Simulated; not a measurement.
# The interstitial Li_i (void) in MgO (Fm-3m) at charge +1, part 2 of 2

Wanted: the geometry of Li_i (void) at charge +1 in MgO (Fm-3m), and the states that it brings. We take a cell of 54 host atoms with 1 Li put in.

Plane-wave PAW DFT, r2SCAN; relaxation and single points of a defect supercell at fixed charge in a uniform background.

So far: Starting point; Relaxing the atoms, r2SCAN.

### 3. Single point

Level of this step: plane-wave PAW DFT, r2SCAN; single point of a charged defect supercell on the structure relaxed with r2SCAN; PAW set soft_1.

Defect states can disperse in a cell of this size, so the energy is taken again at a 2×2×2 shifted mesh, on the relaxed structure. This run also reports how far each state near the gap is spread.

The sampling is now a 2×2×2 shifted mesh.

qp1.point/input.yaml reads:

```yaml
crystal:
  checkpoint: "../qp1.relax.run"
  host: checkpoint
total_charge: 1
basis:
  ecutwfc: 500
  xc_grid: 2
hamiltonian:
  xc: r2scan
  pseudopotentials: { kind: paw, paw: { folder: soft_1 } }
kpoints:
  mp_grid: { grid: [2, 2, 2], shift: [0.5, 0.5, 0.5] }
scf:
  occupations: { method: fermi_dirac, width: 0.01 }
  max_iter: 100
output:
  forces: true
  eigenvalues: true
  charged_corrections:
    epsilon: 3.24
    static_epsilon: 10.37
    defect_position: [0.25, 0.25, 0.916667]
  eigenstates: { localisation: true }
  populations: true
  band_densities: [{ bands: [v1, v1] }, { bands: [c1, c1] }]
  write_density: true
  write_potential: true
  volumetric_format: npy
  elf: true
checkpoint:
  read: "../qp1.relax.run"
  write: "../qp1.point.run"
  compress: false
  write_wavefunctions: false
  write_every: 100000
```

The run is started by

```sh
$ dft run input.yaml --threads 4 --pin off --max-ram 7536MiB --backend cpu --events-out ev --progress --plain --runs-dir out
```

Numbers of over 12 decimals in the logs are rounded to 6 here.

The program printed:

```text
[...]
crystal.checkpoint: the structure is that of <dir>, a `relax` run, at its step 4: its result, under r2scan at a charge of 1 e; 55 atoms read, 0 with a starting moment; crystal.structure_sha256 for this input is
[...]
Crystal: 55 atoms, lattice volume = 502.776 Å³
Basis set: ecut = 500 eV, 12675 PW (Γ), exchange–correlation on 144×144×144 points (8 copies of the dense FFT grid, shifted against one another)
Bands: 272, of which v1, the nominal top of the filled ones, is band 217 counted from 1 (216 counted from 0)
Symmetry: 1 space group operations
[...]
k-points: 4 of 8 (time reversal used)
[...]
Stability of the state it starts from, as read at its close in the unpolarized treatment: not read negative (Ritz values of 1 − χ₀K, real part plus size of imaginary part, from 0.98 to 1.2, by its mixing steps under no symmetry)
[...]
SCF iter   6: F=-67668.261601 eV  HF=-67668.261601 eV  |F-HF|=2.23e-8  |Δ(HF+E_count)|=   2.26e-7  Δρ=4.71e-6  dr2=5.40e-8  dr2_τ=9.14e-9  ethr=2.30e-11  ⟨swp⟩=8.8  Hψ=6900  notcnv=0
SCF 1 converged in 6 iterations: F = -67668.261601 eV  dr2 = 5.40e-8
[...]
SCF converged after 6 iterations
Free energy (F): -67668.261601 eV
[...]
Internal energy: -67668.261601 eV  (E = F + TS)
E sigma→0 (E₀):  -67668.261601 eV
Fermi energy:    10.821427 eV
[...]
--- Forces (eV/Å), atoms counted from 1 ---
  atom   1  Mg     0.01624071     0.01113841     0.00120223
  atom   2  O      0.02180010     0.02311559    -0.00045147
  [... 3 atoms left out ...]
  atom   6  O     -0.00968189    -0.00941650    -0.01210920
  atom   7  Mg    -0.00446306     0.00988012     0.00179981
  [... 4 atoms left out ...]
  atom  12  O      0.01510963     0.00127684     0.01997621
  atom  13  Mg     0.00399244     0.00784788    -0.01407129
  [... 5 atoms left out ...]
  atom  19  Mg    -0.00416519     0.00199102    -0.00666765
  [... 4 atoms left out ...]
  atom  24  O     -0.00606287     0.01875215     0.02205789
  atom  25  Mg    -0.00062030    -0.01251864    -0.00481695
  [... 3 atoms left out ...]
  atom  29  Mg     0.00240133    -0.00042877     0.00730441
  [... 25 atoms left out ...]
  atom  55  Li    -0.02027416    -0.00860994    -0.01335630
  max |Σ_I F_I| component: 3.26e-2 eV/Å
--- Charged-cell corrections in eV (Makov–Payne, q = +1.000 e, ε = 3.240 of the electrons, 10.370 with the ions) ---
[...]
E_corr1          = +0.807157  (monopole, q²α_M/2εL)
  F Makov-Payne    = n/a  (the rows are of the electrons' constant alone; dft place-levels tells what screens the charge)
[...]
--- Band table (eV) ---
[...]
[... further k-points left out ...]
--- Löwdin populations: 55 sites ---
  site symbol       q [e]
     0     Mg      8.4320
     1      O      7.4049
  [... 3 atoms left out ...]
     5      O      7.4049
     6     Mg      8.4349
  [... 4 atoms left out ...]
    11      O      7.4050
    12     Mg      8.4320
  [... 5 atoms left out ...]
    18     Mg      8.4349
  [... 4 atoms left out ...]
    23      O      7.4049
    24     Mg      8.4351
  [... 3 atoms left out ...]
    28     Mg      8.4349
  [... 25 atoms left out ...]
    54     Li      2.2633
  spilling = 0.008607 (of n_electrons = 434.000000)
--- Band densities, each state counted as filled ---
  window                                       electrons  max residual (eV)  cut levels
  bands: [v1, v1]                               2.000000             2.1e-9           1
  bands: [c1, c1]                               2.000000             9.1e-5           0
```

It took 48 s on 4 threads of Arm Neoverse V2, shared host; peak memory 3.4 GiB; 3.1 min of CPU time.

Under r2SCAN at a 2×2×2 shifted mesh the largest force component on this structure is 0.02 eV/Å.

States next to the filling edge at the first k-point, on the run's own zero (eigenstates.tsv). The participation number counts the atoms that a state is spread over, of 55; bands count from 0.

```csv
spin,band,energy (eV),occupation,participation,largest share on,share
both,211,7.247,2.00,23.2,O54,0.08
both,212,7.330,2.00,22.9,O52,0.11
both,213,7.419,2.00,28.7,O26,0.06
both,214,7.419,2.00,28.7,O26,0.06
both,215,7.714,2.00,28.3,O46,0.06
both,216,7.714,2.00,28.3,O34,0.06
both,217,13.922,0.00,54.4,O26,0.02
both,218,15.824,0.00,53.9,O6,0.02
both,219,16.524,0.00,48.9,O24,0.04
both,220,16.525,0.00,49.0,O12,0.05
both,221,16.541,0.00,48.0,O6,0.06
```

Under r2SCAN at the first k-point of a 2×2×2 shifted mesh, the highest filled state is spread over 28 of 55 atoms, and the lowest empty one, 6.21 eV above it, is spread over 54 of 55 atoms.

Valence electrons by atom (Löwdin), nearest atoms first, with the excess over far atoms of the same element, which can also hold differences between inequivalent host sites (the log counts sites from 0):

```csv
atom,distance from the centre (Å),electrons,excess
Li55,0.00,2.263,-
O12,1.78,7.405,-0.016
O2,1.78,7.405,-0.016
O24,1.78,7.405,-0.016
O6,1.78,7.405,-0.016
Mg7,2.04,8.435,0.002
Mg25,2.04,8.435,0.002
Mg29,2.05,8.435,0.002
```

Smooth density of the highest filled band in the ac plane at fractional y = 0.250, through the centre, with atoms of Li within 0.45 Å of it.

Values in units of 1e-2 Å⁻³, 13 rows by 16 columns, each cell a mean:
```
0.1 0.1 0.0 0.0 0.0 0.0 0.1 0.0 0.0 0.0 0.0 0.1 0.1 0.0 0.0 0.0
0.1 0.4 0.2 0.0 0.0 0.1 0.3 0.3 0.0 0.0 0.1 0.4 0.9 0.3 0.0 0.0
0.1 0.4 1.0 0.3 0.0 0.0 0.3 1.1 0.5 0.1 0.0 0.4 2.3 2.8 0.5 0.0
0.0 0.1 0.3 0.3 0.1 0.0 0.0 0.3 0.4 0.1 0.0 0.1 0.5 1.3 0.8 0.2
0.1 0.1 0.0 0.0 0.0 0.0 0.0 0.0 0.0 0.0 0.0 0.1 0.0 0.1 0.1 0.0
0.4 0.9 0.3 0.0 0.0 0.1 0.4 0.2 0.0 0.0 0.1 0.5 0.6 0.1 0.0 0.0
0.4 2.3 2.6 0.4 0.0 0.1 0.8 1.6 0.4 0.0 0.0 0.7 2.9 1.9 0.2 0.0
0.1 0.6 1.5 0.8 0.2 0.0 0.2 0.8 0.8 0.2 0.0 0.2 1.1 2.0 0.7 0.1
0.0 0.0 0.1 0.2 0.1 0.0 0.0 0.1 0.1 0.1 0.0 0.0 0.1 0.2 0.2 0.1
0.1 0.1 0.0 0.0 0.0 0.1 0.2 0.1 0.0 0.0 0.0 0.1 0.1 0.0 0.0 0.0
0.1 0.6 0.5 0.0 0.0 0.1 0.5 0.8 0.2 0.0 0.0 0.3 1.0 0.4 0.0 0.0
0.0 0.4 0.9 0.4 0.0 0.0 0.2 0.9 0.8 0.2 0.0 0.2 1.0 1.5 0.4 0.0
0.0 0.0 0.1 0.2 0.1 0.0 0.0 0.1 0.2 0.2 0.0 0.0 0.1 0.3 0.3 0.1
```
Columns run along a (8.9 Å), rows up along c (8.9 Å). Atoms in or near the plane, at fractional coordinates: Li at (0.25, 0.92).

Smooth density of the lowest empty band in the ac plane at fractional y = 0.250, through the centre, with atoms of Li within 0.45 Å of it.

Ten steps, logarithmic in the rise over the least value, from '0' (0.67 × 1e-3 Å⁻³) to '9' (6.82 × 1e-3 Å⁻³), each cell a mean:
```
9898655688899999877899999
8777668656789999976689999
8543337633346899972347999
8478515552587689973785799
8669936886499669984797589
8746746898657647886376368
7776447899875357777630367
7788888988898888877887778
8789999987799999987889888
7668999987578999976688998
7324699985035899973347898
7268569985587589972774789
8569837987399668974797478
8746745787557647876376268
7775325777763257777642467
7788878877787778777887788
8789999987789988877899999
8768999987678999876689999
8434799986245899863457999
8468579985587589863785799
9669848997399668874797489
9856746887457637876377268
8985226888753257777642367
8998525888888788877887788
```
Columns run along a (8.9 Å), rows up along c (8.9 Å). Atoms in or near the plane, at fractional coordinates: Li at (0.25, 0.92).

Electrostatic potential energy in the ac plane at fractional y = 0.250, through the centre, with atoms of Li within 0.45 Å of it. With pseudopotentials it is smooth inside the atoms' cores, unlike the true potential.

Ten even steps from '_' (-18 eV) to '@' (12 eV), each cell a mean:
```
****####++....++####**##%%@@@@@@##==--**%%@@@@@@%%
@@%%%%%%**____..**%%%%%%@@@@@@@@@@%%%%%%%%@@@@@@@@
@@@@@@%%%%--____==%%%%%%@@@@@@@@@@@@@@%%@@@@@@@@@@
@@@@##==**%%++--**%%##==**@@@@@@@@@@@@**++@@@@@@@@
%%@@%%----%%%%####%%%%----%%@@%%%%%%@@**--**@@%%%%
++##%%##**%%%%######%%%%**%%@@##++++##%%**##%%%%++
__::##@@@@@@@@##====##@@@@@@@@**::__--%%@@@@@@%%--
____==%%@@@@@@##--__==##@@@@@@%%--____++%%@@@@%%++
++--++##@@@@@@%%**----**%%@@@@@@##++--**%%@@@@@@%%
%%%%%%%%@@@@@@@@%%##**##%%@@@@@@@@%%%%%%@@@@@@@@@@
@@@@%%@@@@@@@@@@@@@@%%%%@@@@@@@@@@@@@@%%@@@@@@@@@@
@@@@##++%%@@@@@@@@@@%%++**@@@@@@@@@@@@****@@@@@@@@
%%@@##--==%%@@%%%%%%%%==--##@@%%%%%%@@**--**@@%%%%
==##%%##**%%%%**==**%%%%**##%%##==++##%%**##%%%%++
__::**@@@@@@%%++____++%%@@@@@@**..__--%%@@@@@@%%--
____==%%@@@@@@##::__::##@@@@@@%%--____++%%@@@@%%++
**--++##@@@@@@%%**====##%%@@@@@@##++--**%%@@@@@@%%
%%%%%%%%@@@@@@@@@@%%##%%@@@@@@@@@@%%%%%%%%@@@@@@@@
@@@@@@@@@@@@@@@@@@@@@@%%@@@@@@@@@@@@@@%%@@@@@@@@@@
@@@@##++%%@@@@@@@@@@%%++**@@@@@@@@@@@@**++%%@@@@@@
%%@@##--==%%@@%%##%%%%==--##@@%%%%%%@@**--**%%%%##
++%%%%##++%%%%##++++##%%**##%%##++++##%%**##%%**==
..++%%@@%%@@%%##--..==##@@@@@@**..__--##@@@@%%**::
::==##%%########++::::**%%@@@@%%--____++%%@@@@%%++
```
Columns run along a (8.9 Å; values clipped at the 3rd and 97th percentile), rows up along c (8.9 Å). Atoms in or near the plane, at fractional coordinates: Li at (0.25, 0.92).

From the caveats of place-levels on the r2SCAN run of this state at a 2×2×2 shifted mesh, each cut to its opening words:

- charge +1: it parts from the run at its places by a charge that spreads by about 3 Å along one vector (1.3 Å or more is wide), by its potential at epsilon 3.24, taken for [...]
- charge +1: its alignment with the host at atomic sites is doubtful: the mean over the far sites moves by -0.0664 eV from their farther parts to their nearer, more than [...]

### 4. What came out

- charge: +1
- total moment: none, the run has no spin polarisation
- energy gained in the first finished relaxation of this state as set up: 3.57 eV, from the start as set up
- largest displacement from the places given at the start: 0.23 Å
- neighbours of Li55: O 1.78, O 1.78, O 1.78, O 1.78, Mg 2.04, Mg 2.05, Mg 2.05, Mg 2.05 Å
- highest filled state at the first k-point: spread over 28 of 55 atoms
- lowest empty state at the first k-point: 6.21 eV above it, spread over 54 of 55 atoms

At charge +1 the cell relaxes by 3.57 eV from its start (a figure that depends in part on that start) in its first finished relaxation; after the last one (r2SCAN) atoms stand up to 0.23 Å from the places given at the start; at the first k-point the highest filled state is spread over 28 of 55 atoms and the lowest empty one lies 6.21 eV above it. place-levels (r2SCAN) holds charge +1 at 0 μB, and puts (+1/0) at 5.72 eV (with band filling) above the valence top, with a gap of 5.68 eV. The energy fell by 3.573 eV from the randomly displaced start; against the sites as typed, Mg25 ends farthest off, by 0.23 Å, once the mean shift is taken out. Against a neutral run at the same places, place-levels reads the difference in charge as wide (3.01 Å where it is widest against the cell, wide from 1.26 Å); the carrier so read can be that of either run. Limits: the images are only 8.9 Å apart; r2SCAN makes the gap too small and tends to spread out bound carriers.

[Logs are printed without paths, hosts, clocks, repeated set-up lines and the standing remarks that a program may print on its own settings, such as how far it seeks lower states.]

[Hosts, paths, dates, database ids (printed as entryN), source tags and the programs' standing remarks are cut or masked in the printed files.]

[A defect's name tells the site on which it was built; relaxed atoms can leave that site.]

[For some hosts the program warned that the k-mesh of the response run may be too coarse for force constants and the static dielectric constant; such warnings are not shown here.]
